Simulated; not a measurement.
## C (Fd-3m):H_i (antibonding, by C), thermodynamic levels from a 128-atom cell

Charge states of H_i (antibonding, by C) in C (Fd-3m), set against the band edges. Model: a cell of 128 host atoms with 1 H put in.

Main program and level: unnamed code; place-levels on PBEsol runs: charge-transition levels and formation energies with image-charge correction and potential alignment at the atomic sites; PAW set soft_1.

### 1. The structure

The cell holds 129 atoms: 128 C and 1 H. Cell: a = 9.901 Å, b = 9.901 Å, c = 9.901 Å, α = 60.0°, β = 60.0°, γ = 60.0°. It derives from C (space group Fd-3m). Nearest the centre at fractional (0.634, 0.455, 0.455): H129 at 0.00 Å, C85 at 1.08 Å, C84 at 1.54 Å, C78 at 1.54 Å, C86 at 1.54 Å, C109 at 1.71 Å, C115 at 1.71 Å, C117 at 1.71 Å.

Screening for the image-charge correction: ε∞ = 5.87, ε0 = 5.87, from a response run on this crystal (DFPT, PBEsol) at that run's own cell.

The relaxed host is scaled by −1.5 % along all axes; the dielectric constants are those of the unstrained host.

The cell's shortest repeat is 9.9 Å.

### 2. The runs of each charge state

Levels follow from differences of total energies between charge states, each relaxed by itself.

Each atom starts 0.05 Å or so off its site in a random direction: a symmetric start keeps its symmetry, and would miss off-centre moves and Jahn–Teller distortions. Forces are taken at one point at (¼, ¼, ¼). The cell holds 1 electron more than the neutral one, with a uniform background that keeps it neutral on the whole.

The sampling was tested on the host first: at the k-points planned (1x1x1 shifted 0.25 0.25 0.25) its energy lies 0.034 eV an atom from the dense-mesh value, so the final energies take a denser sampling.

One state's input; the others differ in charge, spin, start and seed, and in occupations where the table says so.

The input, qm1.relax/input.yaml:

```yaml
crystal:
  lattice:
    - [0.0, 1.75022772, 1.75022772]
    - [1.75022772, 0.0, 1.75022772]
    - [1.75022772, 1.75022772, 0.0]
  atoms:
    - { symbol: C, position: [0.0, 0.0, 0.0] }
    - { symbol: C, position: [0.25, 0.25, 0.25] }
  supercell: [4, 4, 4]
  defects:
    - { interstitial: { symbol: H, position: [0.633796, 0.455401, 0.455401] } }
total_charge: -1
basis:
  ecutwfc: 420
  xc_grid: 2
hamiltonian:
  xc: pbesol
  pseudopotentials: { kind: paw, paw: { folder: soft_1 }, xc_functional: pbe }
kpoints:
  mp_grid: { grid: [1, 1, 1], shift: [0.25, 0.25, 0.25] }
scf:
  occupations: { method: fixed }
  max_iter: 80
output:
  forces: true
  charged_corrections: { epsilon: 5.87, static_epsilon: 5.87 }
relax:
  f_tol: 0.02
  max_steps: 80
  random_displacement: { amplitude: 0.05, seed: 5261 }
checkpoint:
  write: "../qm1.relax.run"
  compress: false
  write_wavefunctions: true
  write_every: 100000
```

Command:

```console
$ dft run input.yaml --threads 4 --pin off --max-ram 7536MiB --backend cpu --events-out ev --progress --plain --runs-dir out
```

Defect states can disperse in a cell of this size, so the energy is taken again at a 2×2×2 shifted mesh, on the relaxed structure.

The run of this state that the levels use, under PBEsol:

The input, qm1.point/input.yaml:

```yaml
crystal:
  checkpoint: "../qm1.relax.run"
  host: checkpoint
total_charge: -1
basis:
  ecutwfc: 420
  xc_grid: 2
hamiltonian:
  xc: pbesol
  pseudopotentials: { kind: paw, paw: { folder: soft_1 }, xc_functional: pbe }
kpoints:
  mp_grid: { grid: [2, 2, 2], shift: [0.5, 0.5, 0.5] }
scf:
  occupations: { method: fermi_dirac, width: 0.01 }
  max_iter: 80
output:
  forces: true
  eigenvalues: true
  charged_corrections:
    epsilon: 5.87
    static_epsilon: 5.87
    defect_position: [0.633796, 0.455401, 0.455401]
  eigenstates: { localisation: true }
  populations: true
  band_densities: [{ bands: [v1, v1] }, { bands: [c1, c1] }]
  write_density: true
  write_potential: true
  volumetric_format: npy
checkpoint:
  read: "../qm1.relax.run"
  write: "../qm1.point.run"
  compress: false
  write_wavefunctions: false
  write_every: 100000
```

Relaxations under PBEsol at one point at (¼, ¼, ¼); times on 4 threads of Arm Neoverse V1, shared host:

| charge | moment (μB) | occupations | outcome | steps | largest displacement against the far atoms (Å) | time |
| --- | --- | --- | --- | --- | --- | --- |
| −1 | 0 | fixed | converged | 11 | 0.32 | 2.6 min |
| 0 | 1 | fixed | converged | 6 | 0.43 | 3.2 min |
| +1 | 0 | fixed | converged | 14 | 0.72 | 3.2 min |

Single points under PBEsol at a 2×2×2 shifted mesh; times on 4 threads of Arm Neoverse V1, shared host:

| charge | moment (μB) | occupations | outcome | time |
| --- | --- | --- | --- | --- |
| −1 | 0 | fermi-dirac | converged | 2.4 min |
| 0 | 1 | fermi-dirac | converged | 4.3 min |
| +1 | 0 | fermi-dirac | converged | 2.4 min |

Distances (Å) from H129 to the nearest atoms after relaxation with PBEsol:

| charge | moment (μB) | 1. | 2. | 3. | 4. | 5. | 6. |
| --- | --- | --- | --- | --- | --- | --- | --- |
| −1 | 0 | C 1.13 | C 1.59 | C 1.59 | C 1.61 | C 1.72 | C 1.72 |
| 0 | 1 | C 1.52 | C 1.52 | C 1.52 | C 1.53 | C 1.77 | C 1.77 |
| +1 | 0 | C 1.18 | C 1.27 | C 1.45 | C 1.66 | C 1.79 | C 1.84 |

### 3. Levels against the band edges, PBEsol

A charged cell interacts with its images and the background, and its potential has another zero than the host's. place-levels removes the first by a point-charge model, screened by the static dielectric constant since the ions have relaxed around the charge, and the second by comparing potentials at atoms far from the defect.

The host is a run of the defect-free crystal in the same cutoffs, grids and k-points, so that basis and sampling errors cancel in part in the differences. The host is run in a cell of 2 atoms on a matching mesh. Its band edges are searched through the zone by a band path, so the gap is smaller than, or equal to, that on the mesh. Chemical potentials are energies per atom of H (H2 molecule), run with the same functional and cutoff.

The input, levels.point.yaml:

```yaml
host:
  run: host.point.run
states: [qm1.point.run, q0_M1.point.run, qp1.point.run]
geometry_from:
  qm1.point.run: qm1.relax.run
  q0_M1.point.run: q0_M1.relax.run
  qp1.point.run: qp1.relax.run
  host.point.run: host.relax.run
chemical_potentials:
  H:
    energy: -15.609228
    dataset: "<sha256 of the dataset>"
epsilon: 5.87
static_epsilon: 5.87
vertical:
  - { from: qm1.point.run, to: qm1.point_neutral.run }
  - { from: qp1.point.run, to: qp1.point_neutral.run }
```

Command:

```console
$ dft place-levels levels.point.yaml -- --threads 4 --pin off --max-ram 7536MiB
```

Numbers of over 12 decimals in the logs are rounded to 6 here.

Output:

```text
[... repeated set-up lines and file paths are left out, and long positions are rounded to six places ...]
(+1/0) 2.030 eV above the valence edge, 2.076 eV under the conduction edge
(0/-1) 3.513 eV above the valence edge, 0.593 eV under the conduction edge
formation energy of charge +1: +4.269 eV with the Fermi level at the valence edge
formation energy of charge 0: +6.299 eV with the Fermi level at the valence edge
formation energy of charge -1: +9.812 eV with the Fermi level at the valence edge
vertical -1 to 0: no energy, since no alignment is typed
  the change from vertical[0].from (qm1.point.run) to vertical[0].to (qm1.point_neutral.run): by its potential at epsilon 5.87 it stands at 0.519 0.508 0.509, with an rms radius of about 2.3 Å (1.9 1.0 1.0 Å across the planes of the cell's vectors); [...]
vertical +1 to 0: no energy, since no alignment is typed
  the change from vertical[1].from (qp1.point.run) to vertical[1].to (qp1.point_neutral.run): by its potential at epsilon 5.87 it stands at 0.567 0.535 0.413, with an rms radius of about 2.5 Å (1.5 1.0 1.7 Å across the planes of the cell's vectors); [...]
  edges by pbesol, gap 4.106 eV; the host is sampled to repeats of 19.80 Å
  the defect's cells are sampled to repeats of 19.80 Å, like sampling
  charge +1: -31597.2168 eV with its correction of +0.415 eV, at epsilon 5.87, aligned at sites: +0.0130 eV, mean over 38 atomic sites at or beyond 4.95 Å from the defect at [0.6338, 0.4554, 0.4554], with +0.001343 for the charge's moments and without [...]
  charge 0: +0.000 eV for its dipole among its images, +0.000 omitted
  charge -1: -31562.8868 eV with its correction of +0.347 eV, at epsilon 5.87, aligned at sites: +0.0545 eV, mean over 38 atomic sites at or beyond 4.95 Å from the defect at [0.6338, 0.4554, 0.4554], with +0.000000 for the charge's moments and without [...]
  of states[2] (qp1.point.run): it parts from the run at its places by a charge that spreads by about 1.7 Å along one vector (1.4 Å or more is wide), by its potential at epsilon 5.87, taken for that of held ions (one typed too small widens it), where the cell [...]
  of states[0] (qm1.point.run): it parts from the run at its places by a charge that spreads by about 1.9 Å along one vector (1.4 Å or more is wide), by its potential at epsilon 5.87, taken for that of held ions (one typed too small widens it), where the cell [...]
  of vertical[0].from (qm1.point.run): it parts from the run at its places by a charge that spreads by about 1.9 Å along one vector (1.4 Å or more is wide), by its potential at epsilon 5.87, taken for that of held ions (one typed too small widens it), where [...]
  of vertical[1].from (qp1.point.run): it parts from the run at its places by a charge that spreads by about 1.7 Å along one vector (1.4 Å or more is wide), by its potential at epsilon 5.87, taken for that of held ions (one typed too small widens it), where [...]
```

Elapsed: 0.59 s, on 4 threads of Arm Neoverse V1, shared host.

Levels between the charges placed, in eV above the valence top:

|  | gap (eV) | (+1/0) | (0/−1) |
| --- | --- | --- | --- |
| PBEsol | 4.11 | 2.03 | 3.51 |

Corrections by state:

| charge | moment (μB) | image terms and alignment (eV) | band filling (eV) | ε used | over the lowest of its charge, as the program ranks them, band filling apart (eV) |
| --- | --- | --- | --- | --- | --- |
| +1 | 0.0 | 0.415 | - | 5.87 | 0.000 |
| 0 | 1.0 | 0.000 | - | - | 0.000 |
| −1 | 0.0 | 0.347 | - | 5.87 | 0.000 |

The charged structures listed were also run neutral, and place-levels reads from each pair, by the potential or the spins, how wide the charge is by which they differ; that can be the carrier of either run.

| charge | rms radius (Å) | spread where it is widest against the cell (Å) | wide from (Å) | reading |
| --- | --- | --- | --- | --- |
| +1 | 2.5 | 1.71 | 1.40 | wide |
| −1 | 2.3 | 1.92 | 1.40 | wide |

The neutral runs of these pairs need not share the spin of the lowest neutral state, and very wide values only mean spread over the cell.

From the program's caveats on the states, each cut to its opening words:

- charge +1: it parts from the run at its places by a charge that spreads by about 1.7 Å along one vector (1.4 Å or more is wide), by its potential at epsilon 5.87, taken [...]
- charge −1: it parts from the run at its places by a charge that spreads by about 1.9 Å along one vector (1.4 Å or more is wide), by its potential at epsilon 5.87, taken [...]

Chemical potentials of the elements' reference phases, run alike. Formation energies (elemental references), with the Fermi level at the valence top and at the conduction bottom (gap 4.11 eV):

| charge | at valence top (eV) | at conduction bottom (eV) | correction included (eV) |
| --- | --- | --- | --- |
| +1 | 4.27 | 8.37 | 0.41 |
| 0 | 6.30 | 6.30 | 0.00 |
| −1 | 9.81 | 5.71 | 0.35 |

```
Fermi level (eV)  lowest formation energy (eV)
            0.00                          4.27
            0.37                          4.64
            0.75                          5.01
            1.12                          5.39
            1.49                          5.76
            1.86                          6.13
            2.24                          6.30
            2.61                          6.30
            2.99                          6.30
            3.36                          6.30
            3.73                          6.08
            4.11                          5.71
```

### 4. Effect of the sampling

The relaxations' own energies give the levels at their sampling, for comparison.

The input, levels.relax_mesh.yaml:

```yaml
host:
  run: host.relax.run
states: [qm1.relax.run, q0_M1.relax.run, qp1.relax.run]
chemical_potentials:
  H:
    energy: -15.609228
    dataset: "<sha256 of the dataset>"
```

Command:

```console
$ dft place-levels levels.relax_mesh.yaml -- --threads 4 --pin off --max-ram 7536MiB
```

Output:

```text
(+1/0) 1.881 eV above the valence edge, 2.216 eV under the conduction edge
(0/-1) 3.329 eV above the valence edge, 0.768 eV under the conduction edge
formation energy of charge +1: +4.314 eV with the Fermi level at the valence edge
formation energy of charge 0: +6.195 eV with the Fermi level at the valence edge
formation energy of charge -1: +9.524 eV with the Fermi level at the valence edge
  edges by pbesol, gap 4.097 eV; the host is sampled to repeats of 9.90 Å
[... the lines on each state left out ...]
```

Wall time 0.18 s (4 threads).

Levels between neighbouring charges, in eV above the valence top:

|  | gap (eV) | (+1/0) | (0/−1) |
| --- | --- | --- | --- |
| one point at (¼, ¼, ¼) | 4.10 | 1.88 | 3.33 |
| a 2×2×2 shifted mesh | 4.11 | 2.03 | 3.51 |

Going from one point at (¼, ¼, ¼) to a 2×2×2 shifted mesh moves the levels that carry no band-filling term by up to 0.18 eV and formation energies against the elements by up to 0.29 eV.

### 5. What came out

```
gap of the host                                                             : 4.11 eV (PBEsol)
level (plus 1/0)                                                            : 2.03 eV above the valence top
level (0/minus 1)                                                           : 3.51 eV above the valence top
lowest of the charges placed, just above the valence top (0.02 eV)          : +1
lowest of the charges placed, just below the conduction bottom (0.02 eV)    : −1
lowest formation energy at mid-gap of the charges run, elemental references : 6.30 eV
```

In words: Of the charges placed (−1, 0 and +1), the lowest changes at 2.03 eV (+1/0) and 3.51 eV (0/−1) above the valence top, in a gap of 4.11 eV. Charges above +1 and below −1 were not placed, so these runs say nothing of levels that involve them. States placed: +1 at 0 μB; 0 at 1 μB; −1 at 0 μB. Other spin states or structures, where not listed, weren't placed. H is taken at its element; compounds, which aren't counted here, bound the chemical potentials and would shift these formation energies. Going from one point at (¼, ¼, ¼) to a 2×2×2 shifted mesh moves the levels that carry no band-filling term by up to 0.18 eV and formation energies against the elements by up to 0.29 eV. What this leaves open: PBEsol makes the gap too small and tends to spread out bound carriers; force components of up to 0.28 eV/Å remain in a run at the final settings.

[Logs are printed without paths, hosts, clocks, repeated set-up lines and the standing remarks that a program may print on its own settings, such as how far it seeks lower states.]

[Hosts, paths, dates, database ids (printed as entryN), source tags and the programs' standing remarks are cut or masked in the printed files.]

[Where a table of states has a column of steps, it counts the stored structures, which are thinned; the runs took as many ionic steps or more.]

[A defect's name tells the site on which it was built; relaxed atoms can leave that site.]

[For some hosts the program warned that the k-mesh of the response run may be too coarse for force constants and the static dielectric constant; such warnings are not shown here.]
